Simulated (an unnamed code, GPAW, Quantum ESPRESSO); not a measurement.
# Bands by layer and vacuum level of monolayer T-PbI2, part 2 of 3

Wanted: the bands by layer, the work function or ionisation potential, and valence spectra of monolayer T-PbI2. Spin–orbit coupling is left out of the bands unless a step names it.

unnamed code, Quantum ESPRESSO 7.5 and GPAW 26.7.0; DFT, LDA, plane-wave PAW, default files, scalar-relativistic (the session's first sound run).

So far, gap on the k-mesh (eV): step 2 (the crystal that the slab is cut from) 2.18; step 3 (relaxation) 2.21.

### Step 4. Layer-resolved bands, DOS and potential

The main run: bands along the zone's path, the projected DOS and the planar potential.

input.yaml reads:

```yaml
crystal:
  lattice:
    - [4.6316955479, 0.0, 0.0]
    - [-2.315847774, 4.0111660071, 0.0]
    - [0.0, 0.0, 18.7187663885]
  atoms:
    - { symbol: I, position: [0.0, 0.0, 0.5929351691] }
    - { symbol: Pb, position: [0.6666666667, 0.3333333333, 0.499995757] }
    - { symbol: I, position: [0.3333333333, 0.6666666667, 0.4070563449] }
kpoints:
  mp_grid: { grid: [6, 6, 1] }
scf:
  occupations: { method: fermi_dirac, width: 0.02 }
  n_extra_bands: 9
hamiltonian:
  xc: lda
  pseudopotentials: { kind: paw }
output:
  forces: true
  write_potential: true
  volumetric_format: []
  efg: { contact_densities: true }
  dos:
    projected: true
    de: 0.05
    e_range: [-30, 12]
    method: { smearing: { sigma: 0.12, scheme: gaussian } }
  eigenstates:
    kpoints:
      - [0.33333333, 0.33333333, 0.0]
      - [0.31666667, 0.31666667, 0.0]
      - [0.3, 0.3, 0.0]
      - [0.28333333, 0.28333333, 0.0]
      - [0.26666667, 0.26666667, 0.0]
      - [0.25, 0.25, 0.0]
      # [... 40 more points ...]
      - [0.36666667, 0.26666667, 0.0]
      - [0.35, 0.3, 0.0]
    e_range: [-8.0, 6.0]
    unfold:
      supercell_matrix: [[1, 0, 0], [0, 1, 0], [0, 0, 1]]
      layers:
        axis: 3
        edges: [0.193367, 0.430291, 0.467942, 0.532049, 0.569706, 0.806624]
```

Started as:

```sh
$ dft run input.yaml --threads 8 --pin off --max-ram 14336MiB --backend cpu --events-out ev --progress --plain --runs-dir out
```

The job ended after 4.2 s (8 threads of AMD EPYC 7B13 (Zen 3), shared host; peak memory 0.99 GiB; 26 s of CPU time).

This step gave:

* free energy: -26315.6529 eV
* share of occupied states in no projected shell: 0.0031 of the occupied states in the window

A(k,E), total over k along the path and E. Zero: valence-band maximum.

Ten even steps from '_' (0.01 eV⁻¹) to '@' (5.72 eV⁻¹), each cell a mean:
```
____________________..::::::..__________....::::....________
____________________________________________........________
++======--::..______________________..::----------------==++
::::::----------::....________..--==--::..........::----::::
________..::::------==========--::......::::::::::..________
________________..::::..__....::::::....____________________
____________________..::::::..______________________________
____________________________________________________________
____________________________________________________________
____________________________________________________________
::::::::::::::::::::::::..::::::::::::::............::::::::
==----------====++****%%@@%%**++======++++********++========
......::::--------==++++==++++++++==--::....................
....::::::::::--==::..______..::------============--::::....
++====--====--..__________________..::::..........::::--==++
..........______________________________..::::::::::::::::..
____________________________________________________________
____________________________________________________________
____________________________________________________________
____________________________________________________________
____________________________________________________________
__________________..............____________________________
```
Columns: k along the path (Å⁻¹) from 0 to 2.14; rows upwards: E (eV) from -6.58 to 5.84.

A(k,E), top over k along the path and E. Zero: valence-band maximum.

Ten even steps from '0' (0.00 eV⁻¹) to '9' (1.81 eV⁻¹), each cell a mean:
```
000000000012221000001111110000
000000000000000000000000000000
333221000000000000122222222233
111222221000000012211000012211
000001122121112210011111110000
000000001110001111100000000000
000000000001111000000000000000
000000000000000000000000000000
000000000000000000000000000000
000000000000000000000000000000
222222222221112222222111112222
443333445678997554455666654444
112233333455455554321111111111
112221233210001222333333332211
443333210000000001211100112344
111100000000000000001111121111
000000000000000000000000000000
000000000000000000000000000000
000000000000000000000000000000
000000000000000000000000000000
000000000000000000000000000000
000000000000000000000000000000
```
Columns: k along the path (Å⁻¹) from 0 to 2.14; rows upwards: E (eV) from -6.58 to 5.84.

A(k,E), middle over k along the path and E. Zero: valence-band maximum.

Ten even steps from '0' (0.00 eV⁻¹) to '9' (1.05 eV⁻¹), each cell a mean:
```
000000000000000000001222210000
000000000000000000000111111100
766543210000000001245666655567
455666665321112357653222235654
000113455799999742222222221000
000000012221112222110000000000
000000000011111000000000000000
000000000000000000000000000000
000000000000000000000000000000
000000000000000000000000000000
111111111121111111111000011111
221111122234543222222333322222
000111111233233332211111100000
001111233200000122233333332100
444444210000000001221111122344
221100000000000000001222222222
000000000000000000000000000000
000000000000000000000000000000
000000000000000000000000000000
000000000000000000000000000000
000000000000000000000000000000
000000001344444321000000000000
```
Columns: k along the path (Å⁻¹) from 0 to 2.14; rows upwards: E (eV) from -6.58 to 5.84.

Peaks of A(k,E) at the labelled points: for each region the eleven nearest the zero at most, each over 6 % of that point's highest, and the highest may be left out; weight and spread sum the levels within three half widths or 0.3 eV, so near peaks share levels. Peaks of the spectral function, the first 40 of 58 rows:

| point | weight on | E (eV) | A (1/eV) | weight near the peak | rms spread of levels (eV) |
| --- | --- | --- | --- | --- | --- |
| K | total | -2.56 | 4.612 | 3 | 0.167 |
| K | total | -2.24 | 2.856 | 3 | 0.167 |
| K | total | -0.8 | 4.376 | 2 | 0 |
| K | total | 0 | 2.299 | 1 | 0 |
| K | total | 4.24 | 4.565 | 3 | 0.174 |
| K | total | 4.58 | 2.763 | 3 | 0.174 |
| K | top | -2.56 | 1.203 | 0.843 | 0.173 |
| K | top | -2.22 | 0.898 | 0.843 | 0.173 |
| K | top | -0.8 | 1.441 | 0.659 | 0 |
| K | top | 0 | 0.826 | 0.363 | 0 |
| K | top | 4.24 | 0.896 | 0.638 | 0.18 |
| K | top | 4.6 | 0.665 | 0.638 | 0.18 |
| K | middle | -2.56 | 0.965 | 0.491 | 0.102 |
| K | middle | -0.8 | 0.432 | 0.196 | 0 |
| K | middle | 0 | 0.243 | 0.105 | 0 |
| K | middle | 4.24 | 1.692 | 0.875 | 0.113 |
| Γ | total | -6.5 | 2.131 | 1 | 0 |
| Γ | total | -0.9 | 7.216 | 6 | 0.173 |
| Γ | total | -0.7 | 6.936 | 6 | 0.173 |
| Γ | total | 2.2 | 2.227 | 1 | 0 |
| Γ | total | 3.36 | 4.301 | 2 | 0 |
| Γ | total | 5.74 | 2.453 | 2 | 0.202 |
| Γ | top | -6.5 | 0.299 | 0.14 | 0 |
| Γ | top | -0.9 | 2.285 | 1.883 | 0.165 |
| Γ | top | -0.7 | 2.282 | 1.883 | 0.165 |
| Γ | top | 2.2 | 0.485 | 0.219 | 0 |
| Γ | top | 3.36 | 0.604 | 0.276 | 0 |
| Γ | top | 5.74 | 0.889 | 0.737 | 0.202 |
| Γ | middle | -6.5 | 0.924 | 0.435 | 0 |
| Γ | middle | -0.9 | 0.729 | 0.642 | 0.199 |
| Γ | middle | -0.52 | 0.613 | 0.642 | 0.199 |
| Γ | middle | 2.22 | 0.309 | 0.129 | 0 |
| Γ | middle | 3.36 | 1.839 | 0.866 | 0 |
| Γ | middle | 5.74 | 0.168 | 0.109 | 0.194 |
| M | total | -2.94 | 2.227 | 1 | 0 |
| M | total | -1.88 | 2.932 | 2 | 0.116 |
| M | total | -1.7 | 2.955 | 2 | 0.116 |
| M | total | -0.68 | 5.273 | 3 | 0.08 |
| M | total | 3.22 | 2.2 | 1 | 0 |
| M | total | 4.3 | 2.488 | 2 | 0.189 |

The DOS has structure finer than the step of the table below, so its rows give means over 1 eV, whole bins alone (the curve runs from -17.7 to 7.34 eV). Peaks (eV: height): total -15.8: 41.2, -11.3: 8.78, -1.8: 6.87, -0.7: 10.7; I 5p -2.3: 3.63, -1.8: 5.25, -0.7: 10.5, -0.1: 4.42; I 5s -11.3: 8.19; Pb 6s -7.3: 2.88, -6.7: 1.08, -0.1: 0.744; Pb 6p -1.8: 1.49, 3.7: 3.53, 4.1: 4.29, 4.5: 2.47.

DOS against E, zero at the valence-band maximum; means over each step; values in states/eV/cell:

| E (eV) | total | I 5p | I 5s | Pb 6s | Pb 6p | Pb 5d |
| --- | --- | --- | --- | --- | --- | --- |
| -17 | 0 | 0 | 0 | 0 | 0 | 0 |
| -16 | 9.80 | 0.0166 | 0.0235 | 1.0e-4 | 0.00128 | 9.76 |
| -15 | 0.196 | 2.0e-4 | 1.3e-4 | 0 | 1.8e-5 | 0.196 |
| -14 | 0 | 0 | 0 | 0 | 0 | 0 |
| -13 | 0 | 0 | 0 | 0 | 0 | 0 |
| -12 | 1.10 | 0.0114 | 0.933 | 0.0917 | 0.0647 | 0.00127 |
| -11 | 2.90 | 0.00433 | 2.68 | 0.0268 | 0.160 | 0.0234 |
| -10 | 0 | 0 | 0 | 0 | 0 | 0 |
| -9 | 0 | 0 | 0 | 0 | 0 | 0 |
| -8 | 0.0540 | 0.00833 | 8.7e-4 | 0.0446 | 0 | 0 |
| -7 | 1.90 | 0.279 | 0.131 | 1.49 | 2.7e-5 | 3.4e-4 |
| -6 | 0.0459 | 0.00640 | 0.00723 | 0.0322 | 0 | 0 |
| -5 | 0 | 0 | 0 | 0 | 0 | 0 |
| -4 | 0 | 0 | 0 | 0 | 0 | 0 |
| -3 | 1.28 | 0.858 | 0.0194 | 4.7e-4 | 0.396 | 6.9e-4 |
| -2 | 3.51 | 2.61 | 0.0342 | 0.00960 | 0.822 | 0.00227 |
| -1 | 5.16 | 4.89 | 0.00923 | 0.0296 | 0.197 | 0.0125 |
| 0 | 2.05 | 1.75 | 1.0e-3 | 0.270 | 0.00859 | 0.00134 |
| 1 | 0 | 0 | 0 | 0 | 0 | 0 |
| 2 | 0.0566 | 0.00133 | 0.00516 | 0 | 0.0479 | 0 |
| 3 | 1.39 | 0.232 | 0.0613 | 1.6e-4 | 1.03 | 9.7e-5 |
| 4 | 3.70 | 0.929 | 0.0713 | 2.5e-4 | 2.44 | 2.0e-4 |
| 5 | 0.859 | 0.265 | 0.0102 | 0 | 0.476 | 0 |
| 6 | 2.29 | 0.0143 | 5.1e-4 | 5.4e-4 | 0.0143 | 4.3e-5 |

Sums over each group's atoms; a table of it gives point samples, which can step over narrow peaks. DOS of the group against E, zero at the valence-band maximum; values in states/eV:

| E (eV) | layer 1: I 5p | layer 3: I 5p | layer 2: Pb 6s | layer 1: I 5s | layer 3: I 5s | layer 2: Pb 6p | layer 2: Pb 5d |
| --- | --- | --- | --- | --- | --- | --- | --- |
| -16 | 0.00242 | 0.00242 | 3.7e-5 | 0.00502 | 0.00502 | 3.8e-4 | 2.05 |
| -14 | 0 | 0 | 0 | 0 | 0 | 0 | 0 |
| -12 | 0.00554 | 0.00554 | 0.108 | 0.339 | 0.339 | 0.0223 | 3.6e-4 |
| -10 | 0 | 0 | 0 | 0 | 0 | 0 | 0 |
| -8 | 0 | 0 | 3.6e-6 | 0 | 0 | 0 | 0 |
| -6 | 0 | 0 | 0 | 0 | 0 | 0 | 0 |
| -4 | 0 | 0 | 0 | 0 | 0 | 0 | 0 |
| -2 | 0.799 | 0.799 | 0.0103 | 0.0114 | 0.0114 | 0.514 | 0.00116 |
| 0 | 1.64 | 1.64 | 0.552 | 5.7e-4 | 5.7e-4 | 0.00733 | 0.00128 |
| 2 | 3.2e-4 | 3.2e-4 | 0 | 0.00135 | 0.00135 | 0.0249 | 0 |
| 4 | 0.337 | 0.337 | 2.2e-4 | 0.0186 | 0.0186 | 1.73 | 1.2e-4 |
| 6 | 0.0111 | 0.0111 | 0.00133 | 3.6e-4 | 3.6e-4 | 0.0169 | 5.1e-5 |

Simulated valence spectra by photon energy, shown to 13 eV, since a deeper line would dwarf them at some energies; the 100 % can be that line's tail at the edge; this run's widths, added to any smearing of the DOS itself: Gaussian 0.1 eV, Lorentzian 0.2 eV plus 0.05 an eV of depth. Intensity against binding energy, zero at the valence-band maximum; values in % of the maximum within 13 eV:

| binding energy (eV) | 21.2 eV | 60 eV | 1486.7 eV | 8047.8 eV |
| --- | --- | --- | --- | --- |
| -1.0 | 1.83 | 4.42 | 2.28 | 2.41 |
| -0.5 | 4.43 | 6.93 | 5.01 | 5.40 |
| 0.0 | 38.0 | 36.5 | 40.6 | 45.3 |
| 0.5 | 63.3 | 61.9 | 64.3 | 65.9 |
| 1.0 | 63.0 | 62.6 | 62.9 | 63.7 |
| 1.5 | 37.2 | 39.0 | 36.6 | 39.5 |
| 2.0 | 39.2 | 41.9 | 38.3 | 42.6 |
| 2.5 | 30.0 | 34.2 | 29.5 | 33.6 |
| 3.0 | 13.6 | 18.3 | 13.8 | 15.9 |
| 3.5 | 3.05 | 8.17 | 3.84 | 4.34 |
| 4.0 | 1.49 | 7.10 | 2.46 | 2.81 |
| 4.5 | 0.970 | 7.13 | 2.12 | 2.49 |
| 5.0 | 0.753 | 7.55 | 2.12 | 2.65 |
| 5.5 | 0.714 | 8.27 | 2.46 | 3.36 |
| 6.0 | 0.968 | 9.56 | 3.61 | 5.69 |
| 6.5 | 2.53 | 13.2 | 8.90 | 16.5 |
| 7.0 | 5.20 | 17.9 | 16.6 | 32.5 |
| 7.5 | 3.92 | 16.9 | 12.6 | 24.2 |
| 8.0 | 1.07 | 14.7 | 5.15 | 8.19 |
| 8.5 | 0.489 | 16.0 | 4.12 | 5.64 |
| 9.0 | 0.305 | 18.5 | 4.42 | 5.74 |
| 9.5 | 0.219 | 22.1 | 5.52 | 7.26 |
| 10.0 | 0.170 | 27.9 | 8.03 | 11.2 |
| 10.5 | - | 39.3 | 15.0 | 22.9 |
| 11.0 | - | 70.9 | 39.7 | 65.2 |
| 11.5 | - | 85.6 | 48.9 | 80.7 |
| 12.0 | - | 72.7 | 27.2 | 41.3 |
| 12.5 | - | 77.8 | 16.9 | 20.7 |

Maxima picked by a test of local sharpness, so broad peaks and shoulders can be missing; peaks within 0.45 eV of a curve's cut are left out. Valence peaks, by row:

| photon energy (eV) | binding energy (eV) | height (% of the maximum within 13 eV) | main shell | its share (%) |
| --- | --- | --- | --- | --- |
| 21.2 | 7.18 | 5.779 | I 5p | 59.53 |
| 21.2 | 2.18 | 38.67 | I 5p | 85.34 |
| 21.2 | 1.78 | 50.31 | I 5p | 87.93 |
| 21.2 | 0.7301 | 100 | I 5p | 99.15 |
| 21.2 | 0.1301 | 47.36 | I 5p | 97.58 |
| 60 | 15.73 | 2971 | Pb 5d | 99.97 |
| 60 | 11.33 | 88.93 | Pb 5d | 52.61 |
| 60 | 7.23 | 18.85 | Pb 5d | 56.2 |
| 60 | 2.23 | 42.01 | I 5p | 65.42 |
| 60 | 1.78 | 51.95 | I 5p | 71.31 |
| 60 | 0.7301 | 96.57 | I 5p | 85.98 |
| 60 | 0.1301 | 44.91 | I 5p | 86.17 |
| 1487 | 15.73 | 396 | Pb 5d | 99.76 |
| 1487 | 11.33 | 53.64 | I 5s | 85.48 |
| 1487 | 7.18 | 17.98 | Pb 6s | 61.75 |
| 1487 | 2.18 | 37.74 | I 5p | 85.59 |
| 1487 | 1.73 | 49.12 | I 5p | 88.42 |
| 1487 | 0.7301 | 100 | I 5p | 97.06 |
| 1487 | 0.1301 | 50.37 | I 5p | 89.81 |
| 8048 | 15.73 | 312.4 | Pb 5d | 99.5 |
| 8048 | 11.33 | 89.26 | I 5s | 90.81 |
| 8048 | 7.18 | 35.38 | Pb 6s | 76.91 |
| 8048 | 2.18 | 42.39 | I 5p | 75.19 |
| 8048 | 1.78 | 54 | I 5p | 79.12 |
| 8048 | 0.7301 | 100 | I 5p | 95.76 |
| 8048 | 0.1301 | 56.11 | I 5p | 79.54 |

From the valence-band maximum. Table of planar mean, electrostatic potential by z:

| z (Å) | planar mean, electrostatic potential (eV) |
| --- | --- |
| 0.0 | 6.56 |
| 0.5 | 6.56 |
| 1.0 | 6.56 |
| 1.5 | 6.56 |
| 2.0 | 6.56 |
| 2.5 | 6.56 |
| 3.0 | 6.56 |
| 3.5 | 6.56 |
| 4.0 | 6.56 |
| 4.5 | 6.56 |
| 5.0 | 6.55 |
| 5.5 | 6.48 |
| 6.0 | 6.20 |
| 6.5 | 4.90 |
| 7.0 | 1.63 |
| 7.5 | 1.12 |
| 8.0 | -0.0389 |
| 8.5 | -1.12 |
| 9.0 | -3.45 |
| 9.5 | -3.86 |
| 10.0 | -2.21 |
| 10.5 | -0.518 |
| 11.0 | 0.859 |
| 11.5 | 1.10 |
| 12.0 | 3.48 |
| 12.5 | 5.85 |
| 13.0 | 6.41 |
| 13.5 | 6.53 |
| 14.0 | 6.56 |
| 14.5 | 6.56 |
| 15.0 | 6.56 |
| 15.5 | 6.56 |
| 16.0 | 6.56 |
| 16.5 | 6.56 |
| 17.0 | 6.56 |
| 17.5 | 6.56 |
| 18.0 | 6.56 |
| 18.5 | 6.56 |

The spectra weight each projected shell by its atomic cross section (Dirac–Hartree–Slater) and angular factor, for unpolarised light with the analyser at 90° from the beam. Broadening, on top of any smearing of the DOS itself: a Gaussian of 0.1 eV and a Lorentzian of 0.2 eV plus 0.05 times the binding energy (full widths), Fermi edge at 20 K. Each atom is damped by exp[−depth/(λ cos θ)], θ = 45° from the normal, λ from the universal curve. Curves are cut 10 eV under the photon energy, above any shell that the free atom's threshold puts out of reach, or at the lower edge of the window: 10.2 eV at 21.2 eV, 17.7 eV at 60 eV, 17.7 eV at 1486.7 eV and 17.7 eV at 8047.8 eV. Dipole terms alone, which is rough above 3 keV; no background, satellites or final-state effects.

How the area divides among the shells (%):

| shell | 21.2 eV | 60 eV | 1486.7 eV | 8047.8 eV |
| --- | --- | --- | --- | --- |
| I 5s | 0.0 | 1.3 | 8.3 | 15.4 |
| I 5p | 91.5 | 2.6 | 17.0 | 17.6 |
| Pb 6s | 2.2 | 0.1 | 2.1 | 5.4 |
| Pb 6p | 6.3 | 0.4 | 1.0 | 2.2 |
| Pb 5d | 0.0 | 95.7 | 71.7 | 59.4 |

Regions along c: top from 10.7 to 15.1 Å, middle from 8.8 to 10.0 Å.

States with weight above 0.08 nearest the zero at K of the zone, within the window kept, -6.9 to 5.9 eV (levels that the program groups as degenerate share a row):

| E (eV) | weight, total | weight, top | weight, middle |
| --- | --- | --- | --- |
| -2.57 | 2.00 | 0.51 | 0.45 |
| -2.21 | 1.00 | 0.33 | 0.04 |
| -0.80 | 2.00 | 0.66 | 0.20 |
| 0.00 | 1.00 | 0.36 | 0.10 |
| 4.24 | 2.00 | 0.38 | 0.78 |
| 4.61 | 1.00 | 0.26 | 0.09 |

States with weight above 0.08 nearest the zero at Γ of the zone, within the window kept, -6.9 to 5.9 eV (levels that the program groups as degenerate share a row):

| E (eV) | weight, total | weight, top | weight, middle |
| --- | --- | --- | --- |
| -6.50 | 1.00 | 0.14 | 0.43 |
| -0.96 | 2.00 | 0.64 | 0.20 |
| -0.85 | 1.00 | 0.29 | 0.11 |
| -0.68 | 2.00 | 0.71 | 0.12 |
| -0.48 | 1.00 | 0.24 | 0.20 |
| 2.21 | 1.00 | 0.22 | 0.13 |
| 3.35 | 2.00 | 0.28 | 0.87 |
| 5.74 | 1.00 | 0.37 | 0.07 |

States with weight above 0.08 nearest the zero at M of the zone, within the window kept, -6.9 to 5.9 eV (levels that the program groups as degenerate share a row):

| E (eV) | weight, total | weight, top | weight, middle |
| --- | --- | --- | --- |
| -2.94 | 1.00 | 0.27 | 0.17 |
| -1.92 | 1.00 | 0.27 | 0.17 |
| -1.68 | 1.00 | 0.29 | 0.17 |
| -0.73 | 1.00 | 0.30 | 0.13 |
| -0.69 | 1.00 | 0.38 | 0.03 |
| -0.54 | 1.00 | 0.33 | 0.13 |
| 3.23 | 1.00 | 0.22 | 0.17 |
| 4.29 | 1.00 | 0.19 | 0.45 |
| 4.67 | 1.00 | 0.24 | 0.25 |
| 5.75 | 1.00 | 0.29 | 0.20 |

The largest force component on a free atom is 0.069 eV/Å. The relaxation held a dispersion term that this run leaves out, so the two needn't agree; the term doesn't enter the levels.

### Step 5. Quantum ESPRESSO: self-consistent run

This step: DFT, LDA, plane waves, ultrasoft GBRV pseudopotentials, scalar-relativistic (Quantum ESPRESSO 7.5).

The main run's cell is run in Quantum ESPRESSO, with other potentials, to see which digits hang on the program.

scf.in reads:

```
&control
  calculation = 'scf'
  prefix = 'pes'
  outdir = './tmp'
  pseudo_dir = './pp'
  tprnfor = .true.
/
&system
  ibrav = 0
  nat = 3
  ntyp = 2
  ecutwfc = 40.0
  ecutrho = 200.0
  occupations = 'smearing'
  nbnd = 23
  smearing = 'fd'
  degauss = 0.00147
/
&electrons
  conv_thr = 3e-09
  mixing_beta = 0.3
  electron_maxstep = 120
  mixing_mode = 'local-TF'
/
ATOMIC_SPECIES
I 126.9045 i_lda_v1.uspp.F.UPF
Pb 207.2000 pb_lda_v1.uspp.F.UPF
CELL_PARAMETERS angstrom
 4.631695548 0.000000000 0.000000000
 -2.315847774 4.011166007 0.000000000
 0.000000000 0.000000000 18.718766389
ATOMIC_POSITIONS crystal
I 0.000000000 0.000000000 0.592935169
Pb 0.666666667 0.333333333 0.499995757
I 0.333333333 0.666666667 0.407056345
K_POINTS automatic
6 6 1 0 0 0
```

Started as:

```sh
$ OMP_NUM_THREADS=1 mpirun -n 8 pw.x -nk 4 -in scf.in > scf.out
```

This step gave:

* free energy: -3993.7127 eV
* Fermi energy: -2.068 eV
* gap on the k-mesh: 2.205 eV

### Step 6. Quantum ESPRESSO: planar potential

pp.x writes the bare plus Hartree potential and average.x takes its planar mean, whose flat part in the vacuum is the vacuum level.

pp.in reads:

```
&inputpp
  prefix = 'pes'
  outdir = './tmp'
  filplot = 'v.dat'
  plot_num = 11
/
```

average.in reads:

```
1
v.dat
1.0
400
3
3.779
```

Started as:

```sh
$ OMP_NUM_THREADS=1 pp.x -in pp.in > pp.out
$ OMP_NUM_THREADS=1 average.x < average.in > average.out
```

Numbers from this step:

- ionisation potential, upper face: 6.574 eV
- upper vacuum level less the lowest empty level (Kohn–Sham affinity): 4.369 eV
- ionisation potential, lower face: 6.574 eV

From the valence-band maximum. The planar mean, electrostatic potential by z:

| z (Å) | planar mean, electrostatic potential (eV) |
| --- | --- |
| 0.0 | 6.57 |
| 0.5 | 6.57 |
| 1.0 | 6.57 |
| 1.5 | 6.57 |
| 2.0 | 6.57 |
| 2.5 | 6.57 |
| 3.0 | 6.57 |
| 3.5 | 6.57 |
| 4.0 | 6.57 |
| 4.5 | 6.57 |
| 5.0 | 6.56 |
| 5.5 | 6.49 |
| 6.0 | 6.21 |
| 6.5 | 4.98 |
| 7.0 | -0.475 |
| 7.5 | -7.16 |
| 8.0 | -5.43 |
| 8.5 | -1.15 |
| 9.0 | -4.69 |
| 9.5 | -6.07 |
| 10.0 | -2.13 |
| 10.5 | -2.89 |
| 11.0 | -7.55 |
| 11.5 | -3.99 |
| 12.0 | 3.41 |
| 12.5 | 5.88 |
| 13.0 | 6.42 |
| 13.5 | 6.54 |
| 14.0 | 6.57 |
| 14.5 | 6.57 |
| 15.0 | 6.57 |
| 15.5 | 6.57 |
| 16.0 | 6.57 |
| 16.5 | 6.57 |
| 17.0 | 6.57 |
| 17.5 | 6.57 |
| 18.0 | 6.57 |
| 18.5 | 6.57 |

(Part 2 of 3 ends here.)

[Logs are printed without paths, hosts, clocks, repeated set-up lines and the standing remarks that a program may print on its own settings, such as how far it seeks lower states.]

[Hosts, paths, dates, database ids (printed as entryN), source tags and the programs' standing remarks are cut or masked in the printed files.]

[Maps of the electrostatic potential energy from the unnamed code leave out the sawtooth potential of an applied field or a dipole correction, so their vacuum need not be flat; work functions include it.]
